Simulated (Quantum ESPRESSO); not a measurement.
## Grüneisen parameters and expansion of ZrO2 (Fm-3m)

Which modes of ZrO2 drive its thermal expansion?

Method: DFT LDA, scalar-relativistic, plane waves, PseudoDojo norm-conserving pseudopotentials, in Quantum ESPRESSO 7.5.

The database entry behind the starting cell differs from later determinations by our own check (about 0.5 % short), so it need not match the best structure at ambient conditions.

## (1) The structure

Symmetry: Fm-3m, No. 225, cubic system. The conventional cell has a = 5.070 Å, b = 5.070 Å, c = 5.070 Å, α = 90.00°, β = 90.00°, γ = 90.00°. Nearest to Zr lie 8 O at 2.20 Å. Nearest to O lie 4 Zr at 2.20 Å. Farther neighbours and most contacts between anions are not listed.

## (2) A first coarse run

Before spending time, one coarse run tells the gap and the pressure of the starting cell.

probe.in

```
&CONTROL
  calculation = 'scf'
  prefix      = 'x'
  outdir      = './tmp'
  pseudo_dir  = './pseudo'
  tprnfor     = .true.
  tstress     = .true.
  verbosity   = 'high'
/
&SYSTEM
  ibrav       = 0
  nat         = 3
  ntyp        = 2
  ecutwfc     = 84.0
  occupations = 'smearing'
  smearing    = 'gaussian'
  degauss     = 0.01
/
&ELECTRONS
  conv_thr         = 1.0d-07
  mixing_beta      = 0.7
  electron_maxstep = 100
/
ATOMIC_SPECIES
 Zr     91.2240  Zr.upf
 O      15.9990  O.upf
CELL_PARAMETERS angstrom
     0.000000000    2.535000000    2.535000000
     2.535000000    0.000000000    2.535000000
     2.535000000    2.535000000    0.000000000
ATOMIC_POSITIONS crystal
 Zr     0.000000000   0.000000000   0.000000000
 O      0.250000000   0.250000000   0.250000000
 O      0.750000000   0.750000000   0.750000000
K_POINTS automatic
 6 6 6 0 0 0
```

On the command line:

```sh
$ OMP_NUM_THREADS=1 mpirun -n 8 pw.x -nk 8 -in probe.in > probe.out
```

The log of the run:

```text
Program PWSCF v.7.5

     This program is part of the open-source Quantum ESPRESSO suite
     for quantum simulation of materials; please cite
         "P. Giannozzi et al., J. Phys.:Condens. Matter 21 395502 (2009);
         "P. Giannozzi et al., J. Phys.:Condens. Matter 29 465901 (2017);
         "P. Giannozzi et al., J. Chem. Phys. 152 154105 (2020);
     in publications or presentations arising from this work. More details at

     Message from routine setup:
     using ibrav=0 with symmetry is DISCOURAGED, use correct ibrav instead

     G-vector sticks info
     --------------------
     sticks:   dense  smooth     PW     G-vecs:    dense   smooth      PW
     Sum        1069    1069    313                22995    22995    3695

     Using Slab Decomposition

     bravais-lattice index     =            0
     lattice parameter (alat)  =       6.7747  a.u.
     unit-cell volume          =     219.8672 (a.u.)^3
     number of atoms/cell      =            3
     number of atomic types    =            2
     number of electrons       =        24.00
     number of Kohn-Sham states=           16
     kinetic-energy cutoff     =      84.0000  Ry
     charge density cutoff     =     336.0000  Ry
     scf convergence threshold =      1.0E-07
     mixing beta               =       0.7000
     number of iterations used =            8  plain     mixing
     Exchange-correlation= SLA  PW   NOGX NOGC
                           (   1   4   0   0   0   0   0)

     celldm(1)=   6.774727  celldm(2)=   0.000000  celldm(3)=   0.000000
     celldm(4)=   0.000000  celldm(5)=   0.000000  celldm(6)=   0.000000

     crystal axes: (cart. coord. in units of alat)
               a(1) = (   0.000000   0.707107   0.707107 )
               a(2) = (   0.707107   0.000000   0.707107 )
               a(3) = (   0.707107   0.707107   0.000000 )

     reciprocal axes: (cart. coord. in units 2 pi/alat)
               b(1) = ( -0.707107  0.707107  0.707107 )
               b(2) = (  0.707107 -0.707107  0.707107 )
               b(3) = (  0.707107  0.707107 -0.707107 )

     PseudoPot. # 1 for Zr read from file:
     ./pseudo/Zr.upf
     Pseudo is Norm-conserving + core correction, Zval = 12.0
     Using radial grid of 1584 points,  6 beta functions with:
                l(1) =   0
                l(2) =   0
                l(3) =   1
                l(4) =   1
                l(5) =   2
                l(6) =   2

     PseudoPot. # 2 for O  read from file:
     ./pseudo/O.upf
     Pseudo is Norm-conserving + core correction, Zval =  6.0
     Using radial grid of  926 points,  5 beta functions with:
                l(1) =   0
                l(2) =   0
                l(3) =   1
                l(4) =   1
                l(5) =   2

     atomic species   valence    mass     pseudopotential
     Zr               12.00    91.22400     Zr( 1.00)
     O                 6.00    15.99900     O ( 1.00)

     48 Sym. Ops., with inversion, found

                                    s                        frac. trans.

      isym =  1     identity

 cryst.   s( 1) = (     1          0          0      )
                  (     0          1          0      )
                  (     0          0          1      )

 cart.    s( 1) = (  1.0000000 -0.0000000  0.0000000 )
                  ( -0.0000000  1.0000000  0.0000000 )
                  ( -0.0000000  0.0000000  1.0000000 )

      isym =  2     180 deg rotation - cart. axis [0,0,1]

 cryst.   s( 2) = (     0          1         -1      )
                  (     1          0         -1      )
                  (     0          0         -1      )

 cart.    s( 2) = ( -1.0000000  0.0000000  0.0000000 )
                  (  0.0000000 -1.0000000  0.0000000 )
                  (  0.0000000 -0.0000000  1.0000000 )

      isym =  3     180 deg rotation - cart. axis [0,1,0]

 cryst.   s( 3) = (     0         -1          1      )
                  (     0         -1          0      )
                  (     1         -1          0      )

 cart.    s( 3) = ( -1.0000000 -0.0000000 -0.0000000 )
                  (  0.0000000  1.0000000 -0.0000000 )
                  (  0.0000000  0.0000000 -1.0000000 )

      isym =  4     180 deg rotation - cart. axis [1,0,0]

 cryst.   s( 4) = (    -1          0          0      )
                  (    -1          0          1      )
                  (    -1          1          0      )

 cart.    s( 4) = (  1.0000000  0.0000000 -0.0000000 )
                  ( -0.0000000 -1.0000000 -0.0000000 )
                  ( -0.0000000 -0.0000000 -1.0000000 )

      isym =  5     180 deg rotation - cart. axis [1,1,0]

 cryst.   s( 5) = (    -1          0          1      )
[...]
cart.    s( 5) = ( -0.0000000  1.0000000 -0.0000000 )
[...]
isym =  6     180 deg rotation - cart. axis [1,-1,0]

 cryst.   s( 6) = (     0         -1          0      )
[...]
cart.    s( 6) = (  0.0000000 -1.0000000 -0.0000000 )
[...]
isym =  7      90 deg rotation - cart. axis [0,0,-1]

 cryst.   s( 7) = (     0          1          0      )
[...]
cart.    s( 7) = (  0.0000000  1.0000000  0.0000000 )
[...]
isym =  8      90 deg rotation - cart. axis [0,0,1]

 cryst.   s( 8) = (     1          0         -1      )
[...]
cart.    s( 8) = ( -0.0000000 -1.0000000  0.0000000 )
[...]
isym =  9     180 deg rotation - cart. axis [1,0,1]

 cryst.   s( 9) = (    -1          1          0      )
[...]
cart.    s( 9) = (  0.0000000  0.0000000  1.0000000 )
[...]
isym = 10     180 deg rotation - cart. axis [-1,0,1]

 cryst.   s(10) = (     0          0         -1      )
[...]
cart.    s(10) = ( -0.0000000  0.0000000 -1.0000000 )
[...]
isym = 11      90 deg rotation - cart. axis [0,1,0]

 cryst.   s(11) = (     0          0          1      )
[...]
cart.    s(11) = ( -0.0000000 -0.0000000  1.0000000 )
[...]
isym = 12      90 deg rotation - cart. axis [0,-1,0]

 cryst.   s(12) = (     1         -1          0      )
[...]
cart.    s(12) = (  0.0000000 -0.0000000 -1.0000000 )
[...]
isym = 13     180 deg rotation - cart. axis [0,1,1]

 cryst.   s(13) = (     1          0          0      )
[...]
cart.    s(13) = ( -1.0000000  0.0000000 -0.0000000 )
[...]
occupation numbers
     1.0000   1.0000   1.0000   1.0000   1.0000   1.0000   1.0000   1.0000
     1.0000   1.0000   1.0000   1.0000   0.0000   0.0000   0.0000   0.0000

          k =-0.3536-0.3536 0.3536 (  2884 PWs)   bands (ev):

   -35.7264 -14.3910 -13.7382 -13.7382  -4.8746  -3.5322   7.7303   7.7303
     9.4709   9.5333  10.3859  10.3859  16.0092  16.0092  18.2988  20.6406

     occupation numbers
     1.0000   1.0000   1.0000   1.0000   1.0000   1.0000   1.0000   1.0000
     1.0000   1.0000   1.0000   1.0000   0.0000   0.0000   0.0000   0.0000

          k = 0.2357 0.0000-0.0000 (  2842 PWs)   bands (ev):

[...]
occupation numbers
[...]
k = 0.3536 0.1179-0.1179 (  2863 PWs)   bands (ev):

[...]
occupation numbers
[...]
k =-0.2357-0.4714 0.4714 (  2859 PWs)   bands (ev):

[...]
occupation numbers
[...]
k =-0.1179-0.3536 0.3536 (  2861 PWs)   bands (ev):

[...]
occupation numbers
[...]
k = 0.0000-0.2357 0.2357 (  2848 PWs)   bands (ev):

[...]
occupation numbers
[...]
k = 0.4714 0.0000-0.0000 (  2854 PWs)   bands (ev):

[...]
occupation numbers
[...]
k =-0.1179-0.5893 0.5893 (  2856 PWs)   bands (ev):

[...]
occupation numbers
[...]
k =-0.0000-0.4714 0.4714 (  2858 PWs)   bands (ev):

[...]
occupation numbers
[...]
k =-0.7071 0.0000 0.0000 (  2874 PWs)   bands (ev):

[...]
occupation numbers
[...]
k =-0.2357-0.4714 0.7071 (  2862 PWs)   bands (ev):

[...]
occupation numbers
[...]
k =-0.1179-0.3536 0.5893 (  2870 PWs)   bands (ev):

   -35.7137 -14.2336 -14.0609 -13.8125  -4.2366  -3.9045   7.2540   7.6440
     9.0104   9.8052  10.9045  11.2840  16.2412  16.5404  18.4093  19.0260

     occupation numbers
     1.0000   1.0000   1.0000   1.0000   1.0000   1.0000   1.0000   1.0000
     1.0000   1.0000   1.0000   1.0000   0.0000   0.0000   0.0000   0.0000

          k =-0.7071 0.2357 0.0000 (  2860 PWs)   bands (ev):

   -35.7095 -14.3059 -14.0104 -13.8554  -4.2383  -3.8179   6.5652   7.9835
     9.2344  10.0570  10.6084  11.8995  16.2059  16.7267  18.2179  18.8498

     occupation numbers
     1.0000   1.0000   1.0000   1.0000   1.0000   1.0000   1.0000   1.0000
     1.0000   1.0000   1.0000   1.0000   0.0000   0.0000   0.0000   0.0000

     the Fermi energy is    13.5526 ev

!    total energy              =    -167.85904883 Ry
     estimated scf accuracy    <       0.00000001 Ry
     smearing contrib. (-TS)   =      -0.00000000 Ry
     internal energy E=F+TS    =    -167.85904883 Ry

     The total energy is F=E-TS. E is the sum of the following terms:
     one-electron contribution =     -22.09846634 Ry
     hartree contribution      =      26.52873984 Ry
     xc contribution           =     -36.62910445 Ry
     ewald contribution        =    -135.66021788 Ry

     convergence has been achieved in  11 iterations

     Forces acting on atoms (cartesian axes, Ry/au):

     atom    1 type  1   force =     0.00000000    0.00000000    0.00000000
     atom    2 type  2   force =     0.00000000   -0.00000000    0.00000000
     atom    3 type  2   force =    -0.00000000   -0.00000000    0.00000000
     The non-local contrib.  to forces
     atom    1 type  1   force =     0.00000000    0.00000000    0.00000000
     atom    2 type  2   force =     0.00000000    0.00000000   -0.00000000
     atom    3 type  2   force =    -0.00000000   -0.00000000    0.00000000
     The ionic contribution  to forces
     atom    1 type  1   force =     0.00000000    0.00000000    0.00000000
     atom    2 type  2   force =     0.00000000    0.00000000    0.00000000
     atom    3 type  2   force =    -0.00000000    0.00000000    0.00000000
     The local contribution  to forces
     atom    1 type  1   force =     0.00000000   -0.00000000   -0.00000000
     atom    2 type  2   force =    -0.00000000   -0.00000000   -0.00000000
     atom    3 type  2   force =    -0.00000000   -0.00000000   -0.00000000
     The core correction contribution to forces
     atom    1 type  1   force =    -0.00000000    0.00000000   -0.00000000
     atom    2 type  2   force =    -0.00000000   -0.00000000   -0.00000000
     atom    3 type  2   force =    -0.00000000   -0.00000000   -0.00000000
     The Hubbard contrib.    to forces
     atom    1 type  1   force =     0.00000000    0.00000000    0.00000000
     atom    2 type  2   force =     0.00000000    0.00000000    0.00000000
     atom    3 type  2   force =     0.00000000    0.00000000    0.00000000
     The SCF correction term to forces
     atom    1 type  1   force =    -0.00000000    0.00000000    0.00000000
     atom    2 type  2   force =     0.00000000   -0.00000000   -0.00000000
     atom    3 type  2   force =    -0.00000000    0.00000000    0.00000000

     Total force =     0.000000     Total SCF correction =     0.000000

     Computing stress (Cartesian axis) and pressure

          total   stress  (Ry/bohr**3)                   (kbar)     P=      -70.10
  -0.00047656  -0.00000000   0.00000000          -70.10       -0.00        0.00
  -0.00000000  -0.00047656   0.00000000           -0.00      -70.10        0.00
   0.00000000   0.00000000  -0.00047656            0.00        0.00      -70.10

     kinetic stress (kbar)  32608.14     -0.00     -0.00
                               -0.00  32608.14     -0.00
                                0.00     -0.00  32608.14

     local   stress (kbar)  -4903.10     -0.00     -0.00
                               -0.00  -4903.10     -0.00
                               -0.00     -0.00  -4903.10

     nonloc. stress (kbar)   3265.49      0.00      0.00
                                0.00   3265.49     -0.00
                                0.00      0.00   3265.49

     hartree stress (kbar)   5916.47     -0.00      0.00
                               -0.00   5916.47      0.00
                                0.00      0.00   5916.47

     exc-cor stress (kbar)    793.43      0.00      0.00
                                0.00    793.43      0.00
                                0.00      0.00    793.43

     corecor stress (kbar)  -7495.44     -0.00      0.00
                               -0.00  -7495.44      0.00
                                0.00      0.00  -7495.44

     ewald   stress (kbar) -30255.09      0.00     -0.00
                                0.00 -30255.09      0.00
                               -0.00      0.00 -30255.09

     hubbard stress (kbar)      0.00      0.00      0.00
                                0.00      0.00      0.00
                                0.00      0.00      0.00

     DFT-D   stress (kbar)      0.00      0.00      0.00
[...]
XDM     stress (kbar)      0.00      0.00      0.00
[...]
dft-nl  stress (kbar)      0.00      0.00      0.00
                                0.00      0.00      0.00
                                0.00      0.00      0.00

     TS-vdW  stress (kbar)      0.00      0.00      0.00
                                0.00      0.00      0.00
                                0.00      0.00      0.00

     MDB     stress (kbar)      0.00      0.00      0.00
                                0.00      0.00      0.00
                                0.00      0.00      0.00

     3D-RISM stress (kbar)      0.00      0.00      0.00
                                0.00      0.00      0.00
                                0.00      0.00      0.00

     Writing all to output data dir ./tmp/x.save/ :
     XML data file, charge density, pseudopotentials, collected wavefunctions

   JOB DONE.
```

It took 2.6 s on 8 MPI ranks of Arm Neoverse V1, shared host; 20 s of CPU time.

A gap read on the k-mesh alone can miss the band edges.

This step gave:

- volume per atom: 10.86 Å³
- pressure: -7.010 GPa
- gap on the k-mesh: 3.286 eV

The start is under -7.0 GPa at this level and looks like an insulator or semiconductor on this mesh.

[end of part 1 of 8]

[Logs are printed without paths, hosts, clocks, repeated set-up lines and the standing remarks that a program may print on its own settings, such as how far it seeks lower states.]

[Hosts, paths, dates, database ids (printed as entryN), source tags and the programs' standing remarks are cut or masked in the printed files.]

[A step with changed settings may run another functional than the one named; its input shows which.]

[Of the runs on displaced cells, only some may be shown.]
